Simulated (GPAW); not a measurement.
# B K-edge XANES of YB2 (P6/mmm)

What does one-electron theory with a core hole give for the B K edge of YB2 (P6/mmm)?

Main program and level: GPAW 26.7.0; X-ray absorption from dipole matrix elements to empty bands, plane-wave PAW LDA.

This is a report of a sequence of runs, with most program output left out.

**1. Set-up**

The structure is hexagonal, space group P6/mmm (No. 191). The conventional cell has a = 3.304 Å, b = 3.304 Å, c = 3.846 Å, α = 90.00°, β = 90.00°, γ = 120.00°. Y has 12 B at 2.71 Å nearest. Nearest to B lie 3 B at 1.91 Å and 6 Y at 2.71 Å. Farther neighbours are not listed.

Structure file:

```cif
data_structure
_symmetry_space_group_name_H-M 'P6/mmm'
_symmetry_Int_Tables_number 191
_cell_length_a 3.3042
_cell_length_b 3.3042
_cell_length_c 3.8465
_cell_angle_alpha 90.000
_cell_angle_beta 90.000
_cell_angle_gamma 120.000
_cell_volume 36.37
loop_
_atom_site_label
_atom_site_type_symbol
_atom_site_symmetry_multiplicity
_atom_site_Wyckoff_symbol
_atom_site_fract_x
_atom_site_fract_y
_atom_site_fract_z
_atom_site_occupancy
Y1 Y 1 a 0.00000 0.00000 0.00000 1
B1 B 2 d 0.66667 0.33333 0.50000 1
```

**2. Ground state of the crystal**

A plain self-consistent run shows whether there is a gap, which decides the set-up of the core-hole run.

Contents of scf.py:

```python
import numpy as np
from ase import Atoms
from ase.parallel import parprint, paropen
from gpaw import GPAW, PW, FermiDirac, Mixer, MixerDif, setup_paths
from gpaw.test import gen
setup_paths.insert(0, '.')
gen('B', name='nch1s', xcname='LDA', corehole=(1, 0, 0), write_xml=True)
from gpaw.mpi import world
world.barrier()

atoms = Atoms('YB2',
    cell=[[3.3042, 0, 0],
     [-1.6521, 2.86152114, 0],
     [0, 0, 3.8465]],
    scaled_positions=[[0, 0, 0],
     [0.66666667, 0.33333333, 0.5],
     [0.33333333, 0.66666667, 0.5]],
    pbc=True)
atoms.calc = calc = GPAW(legacy_gpaw=True, mode=PW(430, force_complex_dtype=True), xc='LDA', setups={1: 'nch1s'},
    kpts={'size': (9, 9, 7), 'gamma': True}, occupations=FermiDirac(0.05),
    charge=0, mixer=Mixer(0.1, 5, 50), maxiter=150,
    convergence={'density': 0.0001, 'eigenstates': 1e-6}, txt='scf.txt')
energy = atoms.get_potential_energy() + calc.get_reference_energy()
ef = calc.get_fermi_level()
out = dict(energy=energy, fermi=ef, forces=atoms.get_forces().tolist())
parprint(f'all-electron energy {energy:.4f} eV, Fermi level {ef:.4f} eV')
ev = np.array([[calc.get_eigenvalues(k, s) for k in range(len(calc.get_ibz_k_points()))] for s in range(calc.get_number_of_spins())])
out['homo'], out['lumo'], out['counts'] = ev[ev < ef].max(), ev[ev > ef].min(), sorted(set((ev < ef).sum((0, 2)).tolist()))
out['filled'] = (ev[:, 0] < ef).sum(1).tolist()
import json
with paropen('out.json', 'w') as f:
    json.dump(out, f)
```

Run with:

```bash
OMP_NUM_THREADS=1 mpirun -n 4 gpaw python scf.py
```

Run time: 5.2 s. Hardware: 4 MPI ranks of Intel Xeon Platinum 8375C at 2.90GHz (Ice Lake), shared host; peak memory 0.18 GiB.

The mesh shows no gap, so the system is treated as a metal and the core electron is put at the Fermi level (neutral cell).

**3. Spectrum without a core hole, B atom 2**

This cheap baseline ignores the attraction of the hole: it shows the absorber's empty states as they are in the ground state. The data set with a hole of occupation 0 only carries the core orbital.

The absorber has 3 B at 1.91 Å (trigonal planar, site symmetry -6m2).

Contents of xas.py:

```python
import numpy as np
from ase import Atoms
from ase.parallel import parprint, paropen
from gpaw import GPAW, PW, FermiDirac, Mixer, MixerDif, setup_paths
from gpaw.test import gen
setup_paths.insert(0, '.')
gen('B', name='nch1s', xcname='LDA', corehole=(1, 0, 0), write_xml=True)
from gpaw.mpi import world
world.barrier()

atoms = Atoms('YB2',
    cell=[[3.3042, 0, 0],
     [-1.6521, 2.86152114, 0],
     [0, 0, 3.8465]],
    scaled_positions=[[0, 0, 0],
     [0.66666667, 0.33333333, 0.5],
     [0.33333333, 0.66666667, 0.5]],
    pbc=True)
atoms.calc = calc = GPAW(legacy_gpaw=True, mode=PW(430, force_complex_dtype=True), xc='LDA', setups={1: 'nch1s'},
    kpts={'size': (12, 12, 9), 'gamma': True}, occupations=FermiDirac(0.1),
    charge=0, mixer=Mixer(0.1, 5, 50), maxiter=150,
    convergence={'density': 0.0001, 'eigenstates': 1e-6}, txt='scf.txt')
energy = atoms.get_potential_energy() + calc.get_reference_energy()
ef = calc.get_fermi_level()
out = dict(energy=energy, fermi=ef, forces=atoms.get_forces().tolist())
parprint(f'all-electron energy {energy:.4f} eV, Fermi level {ef:.4f} eV')
ev = np.array([[calc.get_eigenvalues(k, s) for k in range(len(calc.get_ibz_k_points()))] for s in range(calc.get_number_of_spins())])
out['homo'], out['lumo'], out['counts'] = ev[ev < ef].max(), ev[ev > ef].min(), sorted(set((ev < ef).sum((0, 2)).tolist()))
out['filled'] = (ev[:, 0] < ef).sum(1).tolist()

from ase.units import Ha
from gpaw.xas import dipole_matrix_elements
nb = int(calc.get_number_of_electrons() / 2) + 30
top = nb
nscf = calc.fixed_density(kpts={'size': (11, 11, 8), 'gamma': True},
    convergence={'eigenstates': 1.0}, txt='nscf.txt')
nscf.diagonalize_full_hamiltonian(nbands=nb)
cell = atoms.cell.array
ops = [cell.T @ U.T @ np.linalg.inv(cell.T) for U in nscf.wfs.kd.symmetry.op_scc]
E = np.arange(-25, 34, 0.1)
fwhm = np.interp(E, [4, 25], [0.9, 3.5])
Y, X, zero, highest = 0, 0, 1e9, 1e9
for spin in range(nscf.get_number_of_spins()):
    wfs = nscf.wfs
    mine = wfs.bd.get_slice()  # this rank's bands
    A = dipole_matrix_elements(wfs.setups[1])
    eps = np.zeros((wfs.kd.nibzkpts, nb))
    d = np.zeros((3, A.shape[1], wfs.kd.nibzkpts, nb), complex)
    for kpt in wfs.kpt_u:
        if kpt.s == spin and 1 in kpt.P_ani:
            eps[kpt.k, mine] = kpt.eps_n * Ha
            d[:, :, kpt.k, mine] = (kpt.weight * wfs.nspins / 2) ** 0.5 * np.inner(A, kpt.P_ani[1])
    world.sum(eps)
    world.sum(d)
    T = np.einsum('amkn,bmkn->abkn', d, d.conj()).real
    T = sum(np.einsum('ai,ijkn,bj->abkn', R, T, R) for R in ops) / len(ops)
    empty = eps > ef
    zero, highest = min(zero, eps[empty].min()), min(highest, eps[:, top - 1].min())
    lines = [(eps, T, empty)] if spin == 0 else lines + [(eps, T, empty)]
for eps, T, empty in lines:
    f = np.einsum('aakn->akn', T).reshape(3, -1)
    x = eps.ravel() - zero
    w = np.interp(x, E, fwhm) / 2.35482
    g = np.exp(-0.5 * ((E[:, None] - x) / w) ** 2) / (w * (2 * np.pi) ** 0.5)
    Y = Y + (f * empty.ravel()) @ g.T
    X = X + (f * ~empty.ravel()) @ g.T
out.update(E=E.round(2).tolist(), xas=Y.tolist(), xes=X.tolist(), zero=zero, valid=highest - zero, nk=len(eps), nb=nb)
for i in range(0, len(E), 10):
    parprint(f'{E[i]:7.2f}', *(f'{v:10.3e}' for v in Y[:, i]))
import json
with paropen('out.json', 'w') as f:
    json.dump(out, f)
```

Run with:

```bash
OMP_NUM_THREADS=1 mpirun -n 4 gpaw python xas.py
```

Wall time 19 s (4 MPI ranks); peak memory 0.26 GiB.

The B K spectrum, B atom 2, no core hole (energy from the lowest empty level; intensity scaled to a mean of 1 over the first 20 eV; polarised curves are means over the symmetry-equivalent atoms):

| E (eV) | isotropic | ε ⊥ c | ε ∥ c |
| --- | --- | --- | --- |
| -2.0 | 0.00 | 0.00 | 0.00 |
| -1.0 | 0.00 | 0.00 | 0.01 |
| 0.0 | 0.21 | 0.12 | 0.39 |
| 1.0 | 0.19 | 0.10 | 0.38 |
| 2.0 | 0.24 | 0.13 | 0.46 |
| 3.0 | 0.60 | 0.40 | 0.99 |
| 4.0 | 0.52 | 0.52 | 0.50 |
| 5.0 | 0.61 | 0.64 | 0.57 |
| 6.0 | 0.76 | 0.74 | 0.78 |
| 7.0 | 1.14 | 0.95 | 1.53 |
| 8.0 | 1.42 | 0.99 | 2.27 |
| 9.0 | 1.43 | 1.04 | 2.22 |
| 10.0 | 1.44 | 1.46 | 1.40 |
| 11.0 | 1.75 | 1.96 | 1.34 |
| 12.0 | 1.85 | 2.10 | 1.36 |
| 13.0 | 1.58 | 1.89 | 0.94 |
| 14.0 | 1.43 | 1.86 | 0.58 |
| 15.0 | 1.37 | 1.81 | 0.50 |
| 16.0 | 1.20 | 1.54 | 0.54 |
| 17.0 | 0.88 | 1.03 | 0.57 |
| 18.0 | 0.62 | 0.63 | 0.60 |
| 19.0 | 0.50 | 0.43 | 0.64 |
| 20.0 | 0.47 | 0.37 | 0.68 |
| 21.0 | 0.52 | 0.41 | 0.73 |
| 22.0 | 0.64 | 0.52 | 0.86 |
| 23.0 | 0.78 | 0.66 | 1.01 |
| 24.0 | 0.88 | 0.77 | 1.10 |
| 25.0 | 0.88 | 0.79 | 1.06 |
| 26.0 | 0.79 | 0.73 | 0.91 |
| 27.0 | 0.67 | 0.65 | 0.72 |
| 28.0 | 0.61 | 0.63 | 0.58 |
| 29.0 | 0.61 | 0.65 | 0.54 |
| 30.0 | 0.63 | 0.63 | 0.61 |
| 31.0 | 0.61 | 0.56 | 0.71 |
| 32.0 | 0.58 | 0.49 | 0.78 |

Main maxima below 24 eV (height): 0.4 eV (0.28), 3.0 eV (0.60) and 11.7 eV (1.88). A K edge sees empty p states on the absorber.

The same matrix elements for filled bands give the B K emission of B atom 2 (ground-state approximation; energy from the lowest empty level, largest value 1):

| E (eV) | emission |
| --- | --- |
| -24.00 | 0.00 |
| -23.25 | 0.00 |
| -22.50 | 0.00 |
| -21.75 | 0.00 |
| -21.00 | 0.01 |
| -20.25 | 0.00 |
| -19.50 | 0.00 |
| -18.75 | 0.00 |
| -18.00 | 0.00 |
| -17.25 | 0.00 |
| -16.50 | 0.00 |
| -15.75 | 0.00 |
| -15.00 | 0.00 |
| -14.25 | 0.00 |
| -13.50 | 0.00 |
| -12.75 | 0.00 |
| -12.00 | 0.00 |
| -11.25 | 0.00 |
| -10.50 | 0.00 |
| -9.75 | 0.01 |
| -9.00 | 0.02 |
| -8.25 | 0.06 |
| -7.50 | 0.07 |
| -6.75 | 0.06 |
| -6.00 | 0.14 |
| -5.25 | 0.18 |
| -4.50 | 0.21 |
| -3.75 | 0.34 |
| -3.00 | 0.59 |
| -2.25 | 0.84 |
| -1.50 | 0.95 |
| -0.75 | 0.62 |
| 0.00 | 0.19 |
| 0.75 | 0.01 |
| 1.50 | 0.00 |
| 2.25 | 0.00 |
| 3.00 | 0.00 |

Emission maxima: -1.8 eV (1.00).

**4. Supercell without a hole, the energy reference**

The photon energy needs a difference of total energies, so the cell and mesh of the coming hole run are first run without a hole.

Changes to scf.py since step 2:

```diff
@@ -10,12 +10,27 @@
 
-atoms = Atoms('YB2',
-    cell=[[3.3042, 0, 0],
-     [-1.6521, 2.86152114, 0],
-     [0, 0, 3.8465]],
+atoms = Atoms('Y6B12',
+    cell=[[-4.9563, 2.86152114, 0],
+     [-4.9563, -2.86152114, 0],
+     [0, 0, 7.693]],
     scaled_positions=[[0, 0, 0],
-     [0.66666667, 0.33333333, 0.5],
-     [0.33333333, 0.66666667, 0.5]],
+     [0.33333333, 0.33333333, 0],
+     [0, 0, 0.5],
+     [0.66666667, 0.66666667, 0],
+     [0.33333333, 0.33333333, 0.5],
+     [0.66666667, 0.66666667, 0.5],
+     [0, 0.66666667, 0.25],
+     [0.33333333, 0, 0.25],
+     [0, 0.66666667, 0.75],
+     [0.66666667, 0.33333333, 0.25],
+     [0.33333333, 0, 0.75],
+     [0.66666667, 0.33333333, 0.75],
+     [0.33333333, 0.66666667, 0.25],
+     [0.66666667, 0, 0.25],
+     [0.33333333, 0.66666667, 0.75],
+     [0, 0.33333333, 0.25],
+     [0.66666667, 0, 0.75],
+     [0, 0.33333333, 0.75]],
     pbc=True)
-atoms.calc = calc = GPAW(legacy_gpaw=True, mode=PW(430, force_complex_dtype=True), xc='LDA', setups={1: 'nch1s'},
-    kpts={'size': (9, 9, 7), 'gamma': True}, occupations=FermiDirac(0.05),
+atoms.calc = calc = GPAW(legacy_gpaw=True, mode=PW(430, force_complex_dtype=True), xc='LDA', setups={6: 'nch1s'},
+    kpts={'size': (5, 5, 3), 'gamma': True}, occupations=FermiDirac(0.1),
     charge=0, mixer=Mixer(0.1, 5, 50), maxiter=150,
```

Run with:

```bash
OMP_NUM_THREADS=1 mpirun -n 4 gpaw python scf.py
```

Wall time 58 s (4 MPI ranks); peak memory 0.37 GiB; 3.9 min of CPU time.

Reference energy: -560010.853 eV with the cores included.

**5. Spectrum with XCH, B atom 2**

The holes are 5.7 Å apart. In GPAW the data set carries the hole's charge, so charge=0 means a charged cell and charge=-1 a neutral one. The excited electron is kept in the cell, where it fills the lowest empty states and screens the hole. After the field has converged, empty bands are computed with the density fixed and the dipole matrix elements are summed.

Contents of xas.py:

```python
import numpy as np
from ase import Atoms
from ase.parallel import parprint, paropen
from gpaw import GPAW, PW, FermiDirac, Mixer, MixerDif, setup_paths
from gpaw.test import gen
setup_paths.insert(0, '.')
gen('B', name='fch1s', xcname='LDA', corehole=(1, 0, 1), write_xml=True)
from gpaw.mpi import world
world.barrier()

atoms = Atoms('Y6B12',
    cell=[[-4.9563, 2.86152114, 0],
     [-4.9563, -2.86152114, 0],
     [0, 0, 7.693]],
    scaled_positions=[[0, 0, 0],
     [0.33333333, 0.33333333, 0],
     [0, 0, 0.5],
     [0.66666667, 0.66666667, 0],
     [0.33333333, 0.33333333, 0.5],
     [0.66666667, 0.66666667, 0.5],
     [0, 0.66666667, 0.25],
     [0.33333333, 0, 0.25],
     [0, 0.66666667, 0.75],
     [0.66666667, 0.33333333, 0.25],
     [0.33333333, 0, 0.75],
     [0.66666667, 0.33333333, 0.75],
     [0.33333333, 0.66666667, 0.25],
     [0.66666667, 0, 0.25],
     [0.33333333, 0.66666667, 0.75],
     [0, 0.33333333, 0.25],
     [0.66666667, 0, 0.75],
     [0, 0.33333333, 0.75]],
    pbc=True)
atoms.calc = calc = GPAW(legacy_gpaw=True, mode=PW(430, force_complex_dtype=True), xc='LDA', setups={6: 'fch1s'},
    kpts={'size': (5, 5, 3), 'gamma': True}, occupations=FermiDirac(0.1),
    charge=-1, mixer=Mixer(0.1, 5, 50), maxiter=150,
    convergence={'density': 0.0001, 'eigenstates': 1e-6}, txt='scf.txt')
energy = atoms.get_potential_energy() + calc.get_reference_energy()
ef = calc.get_fermi_level()
out = dict(energy=energy, fermi=ef, forces=atoms.get_forces().tolist())
parprint(f'all-electron energy {energy:.4f} eV, Fermi level {ef:.4f} eV')
ev = np.array([[calc.get_eigenvalues(k, s) for k in range(len(calc.get_ibz_k_points()))] for s in range(calc.get_number_of_spins())])
out['homo'], out['lumo'], out['counts'] = ev[ev < ef].max(), ev[ev > ef].min(), sorted(set((ev < ef).sum((0, 2)).tolist()))
out['filled'] = (ev[:, 0] < ef).sum(1).tolist()

from ase.units import Ha
from gpaw.xas import dipole_matrix_elements
nb = int(calc.get_number_of_electrons() / 2) + 163
top, nb = nb, nb + 8 + nb // 12
nscf = calc.fixed_density(kpts={'size': (6, 6, 4), 'gamma': True}, nbands=nb,
    convergence={'bands': top, 'eigenstates': 5e-3}, maxiter=60, txt='nscf.txt')
cell = atoms.cell.array
ops = [cell.T @ U.T @ np.linalg.inv(cell.T) for U in nscf.wfs.kd.symmetry.op_scc]
E = np.arange(-6, 34, 0.1)
fwhm = np.interp(E, [4, 25], [0.9, 3.5])
Y, X, zero, highest = 0, 0, 1e9, 1e9
for spin in range(nscf.get_number_of_spins()):
    wfs = nscf.wfs
    mine = wfs.bd.get_slice()  # this rank's bands
    A = dipole_matrix_elements(wfs.setups[6])
    eps = np.zeros((wfs.kd.nibzkpts, nb))
    d = np.zeros((3, A.shape[1], wfs.kd.nibzkpts, nb), complex)
    for kpt in wfs.kpt_u:
        if kpt.s == spin and 6 in kpt.P_ani:
            eps[kpt.k, mine] = kpt.eps_n * Ha
            d[:, :, kpt.k, mine] = (kpt.weight * wfs.nspins / 2) ** 0.5 * np.inner(A, kpt.P_ani[6])
    world.sum(eps)
    world.sum(d)
    T = np.einsum('amkn,bmkn->abkn', d, d.conj()).real
    T = sum(np.einsum('ai,ijkn,bj->abkn', R, T, R) for R in ops) / len(ops)
    empty = eps > ef
    zero, highest = min(zero, eps[empty].min()), min(highest, eps[:, top - 1].min())
    lines = [(eps, T, empty)] if spin == 0 else lines + [(eps, T, empty)]
for eps, T, empty in lines:
    f = np.einsum('aakn->akn', T).reshape(3, -1)
    x = eps.ravel() - zero
    w = np.interp(x, E, fwhm) / 2.35482
    g = np.exp(-0.5 * ((E[:, None] - x) / w) ** 2) / (w * (2 * np.pi) ** 0.5)
    Y = Y + (f * empty.ravel()) @ g.T
    X = X + (f * ~empty.ravel()) @ g.T
out.update(E=E.round(2).tolist(), xas=Y.tolist(), xes=X.tolist(), zero=zero, valid=highest - zero, nk=len(eps), nb=nb)
for i in range(0, len(E), 10):
    parprint(f'{E[i]:7.2f}', *(f'{v:10.3e}' for v in Y[:, i]))
import json
with paropen('out.json', 'w') as f:
    json.dump(out, f)
```

Run with:

```bash
OMP_NUM_THREADS=1 mpirun -n 4 gpaw python xas.py
```

It took 5.8 min on 4 MPI ranks; peak memory 0.92 GiB; 23 min of CPU time.

The B K spectrum, B atom 2, excited-electron core hole (neutral cell) (energy from the lowest empty level; intensity scaled to a mean of 1 over the first 20 eV; polarised curves are means over the symmetry-equivalent atoms):

| E (eV) | isotropic | ε ⊥ c | ε ∥ c |
| --- | --- | --- | --- |
| -2.0 | 0.00 | 0.00 | 0.00 |
| -1.5 | 0.00 | 0.00 | 0.00 |
| -1.0 | 0.00 | 0.00 | 0.00 |
| -0.5 | 0.03 | 0.02 | 0.06 |
| 0.0 | 0.16 | 0.10 | 0.28 |
| 0.5 | 0.24 | 0.15 | 0.40 |
| 1.0 | 0.22 | 0.13 | 0.39 |
| 1.5 | 0.27 | 0.16 | 0.49 |
| 2.0 | 0.65 | 0.36 | 1.23 |
| 2.5 | 0.98 | 0.69 | 1.56 |
| 3.0 | 0.95 | 0.96 | 0.93 |
| 3.5 | 0.90 | 1.03 | 0.64 |
| 4.0 | 0.98 | 1.12 | 0.70 |
| 4.5 | 1.16 | 1.26 | 0.97 |
| 5.0 | 1.44 | 1.39 | 1.54 |
| 5.5 | 1.69 | 1.55 | 1.98 |
| 6.0 | 1.93 | 1.74 | 2.30 |
| 6.5 | 2.11 | 1.93 | 2.48 |
| 7.0 | 2.08 | 1.96 | 2.33 |
| 7.5 | 1.86 | 1.78 | 2.01 |
| 8.0 | 1.70 | 1.71 | 1.68 |
| 8.5 | 1.68 | 1.88 | 1.28 |
| 9.0 | 1.70 | 2.08 | 0.92 |
| 9.5 | 1.70 | 2.18 | 0.74 |
| 10.0 | 1.68 | 2.14 | 0.75 |
| 10.5 | 1.59 | 1.97 | 0.84 |
| 11.0 | 1.40 | 1.68 | 0.86 |
| 11.5 | 1.17 | 1.35 | 0.80 |
| 12.0 | 1.00 | 1.15 | 0.70 |
| 12.5 | 0.92 | 1.09 | 0.58 |
| 13.0 | 0.87 | 1.07 | 0.47 |
| 13.5 | 0.81 | 1.02 | 0.38 |
| 14.0 | 0.73 | 0.93 | 0.34 |
| 14.5 | 0.67 | 0.83 | 0.35 |
| 15.0 | 0.62 | 0.73 | 0.38 |
| 15.5 | 0.57 | 0.64 | 0.43 |
| 16.0 | 0.53 | 0.55 | 0.47 |
| 16.5 | 0.47 | 0.46 | 0.50 |
| 17.0 | 0.42 | 0.37 | 0.53 |
| 17.5 | 0.38 | 0.30 | 0.56 |
| 18.0 | 0.37 | 0.25 | 0.59 |
| 18.5 | 0.36 | 0.23 | 0.62 |
| 19.0 | 0.37 | 0.23 | 0.65 |
| 19.5 | 0.39 | 0.25 | 0.68 |
| 20.0 | 0.43 | 0.29 | 0.70 |
| 20.5 | 0.48 | 0.34 | 0.74 |
| 21.0 | 0.54 | 0.41 | 0.80 |
| 21.5 | 0.61 | 0.49 | 0.85 |
| 22.0 | 0.68 | 0.57 | 0.90 |
| 22.5 | 0.73 | 0.63 | 0.93 |
| 23.0 | 0.76 | 0.67 | 0.94 |
| 23.5 | 0.76 | 0.69 | 0.91 |
| 24.0 | 0.74 | 0.68 | 0.87 |
| 24.5 | 0.70 | 0.65 | 0.81 |
| 25.0 | 0.64 | 0.60 | 0.73 |
| 25.5 | 0.58 | 0.55 | 0.65 |
| 26.0 | 0.52 | 0.50 | 0.57 |
| 26.5 | 0.48 | 0.46 | 0.50 |
| 27.0 | 0.45 | 0.45 | 0.45 |
| 27.5 | 0.44 | 0.44 | 0.42 |
| 28.0 | 0.44 | 0.46 | 0.41 |
| 28.5 | 0.46 | 0.47 | 0.43 |
| 29.0 | 0.47 | 0.48 | 0.46 |
| 29.5 | 0.49 | 0.48 | 0.51 |
| 30.0 | 0.50 | 0.47 | 0.56 |
| 30.5 | 0.50 | 0.45 | 0.60 |
| 31.0 | 0.50 | 0.44 | 0.63 |
| 31.5 | 0.51 | 0.44 | 0.64 |
| 32.0 | 0.51 | 0.45 | 0.62 |

Main maxima below 24 eV (height): 2.6 eV (0.99), 6.7 eV (2.14) and 23.3 eV (0.76). 

The total-energy difference is 189.91 eV. One term is added: -5.56 eV, since the hole is spin-paired here and a spin-polarised one costs that much less in the free atom (computed apart). The photon energy is then 184.35 eV. The functional leaves an error in such absolute values: in the free atom LDA prices this hole 2.2 eV below PBE (computed apart), and PBE is itself good to a few eV.

**6. Spectrum with FCH, B atom 2**

The holes are 5.7 Å apart. In GPAW the data set carries the hole's charge, so charge=0 means a charged cell and charge=-1 a neutral one. The excited electron is left out and a uniform background balances the charge. After the field has converged, empty bands are computed with the density fixed and the dipole matrix elements are summed.

Changed against the first core-hole run: core hole to FCH.

Changes to xas.py since step 5:

```diff
@@ -35,3 +35,3 @@
     kpts={'size': (5, 5, 3), 'gamma': True}, occupations=FermiDirac(0.1),
-    charge=-1, mixer=Mixer(0.1, 5, 50), maxiter=150,
+    charge=0, mixer=Mixer(0.1, 5, 50), maxiter=150,
     convergence={'density': 0.0001, 'eigenstates': 1e-6}, txt='scf.txt')
```

Elapsed: 5.8 min, on 4 MPI ranks; peak memory 0.92 GiB; 23 min of CPU time.

| E (eV) | first run | this run |
| --- | --- | --- |
| -2.0 | 0.00 | 0.00 |
| -1.0 | 0.00 | 0.00 |
| 0.0 | 0.16 | 0.15 |
| 1.0 | 0.22 | 0.23 |
| 2.0 | 0.65 | 0.48 |
| 3.0 | 0.95 | 0.97 |
| 4.0 | 0.98 | 0.93 |
| 5.0 | 1.44 | 1.33 |
| 6.0 | 1.93 | 1.84 |
| 7.0 | 2.08 | 2.12 |
| 8.0 | 1.70 | 1.74 |
| 9.0 | 1.70 | 1.69 |
| 10.0 | 1.68 | 1.69 |
| 11.0 | 1.40 | 1.49 |
| 12.0 | 1.00 | 1.05 |
| 13.0 | 0.87 | 0.89 |
| 14.0 | 0.73 | 0.76 |
| 15.0 | 0.62 | 0.64 |
| 16.0 | 0.53 | 0.55 |
| 17.0 | 0.42 | 0.44 |
| 18.0 | 0.37 | 0.37 |
| 19.0 | 0.37 | 0.37 |
| 20.0 | 0.43 | 0.41 |
| 21.0 | 0.54 | 0.51 |
| 22.0 | 0.68 | 0.65 |
| 23.0 | 0.76 | 0.75 |
| 24.0 | 0.74 | 0.75 |
| 25.0 | 0.64 | 0.67 |
| 26.0 | 0.52 | 0.55 |
| 27.0 | 0.45 | 0.46 |
| 28.0 | 0.44 | 0.44 |
| 29.0 | 0.47 | 0.47 |
| 30.0 | 0.50 | 0.50 |
| 31.0 | 0.50 | 0.50 |
| 32.0 | 0.51 | 0.51 |

The scaled spectrum changes by 4 % r.m.s. The highest intensity below 16 eV goes from 6.7 eV (2.14) to 6.9 eV (2.13).

The photon energy of the zero moves by -0.04 eV.

(Part 1 of 2 ends here.)

[Logs are printed without paths, hosts, clocks, repeated set-up lines and the standing remarks that a program may print on its own settings, such as how far it seeks lower states.]

[Hosts, paths, dates, database ids (printed as entryN), source tags and the programs' standing remarks are cut or masked in the printed files.]

[Lists of maxima count a maximum above −3 eV only where it reaches 4 % of the highest in the window and stands out from its surroundings by 2 % of it (1.5 % where it reaches 55 %); shoulders and weaker maxima are passed over, and of the rest the first, up to two pre-edge ones and the few strongest are named.]
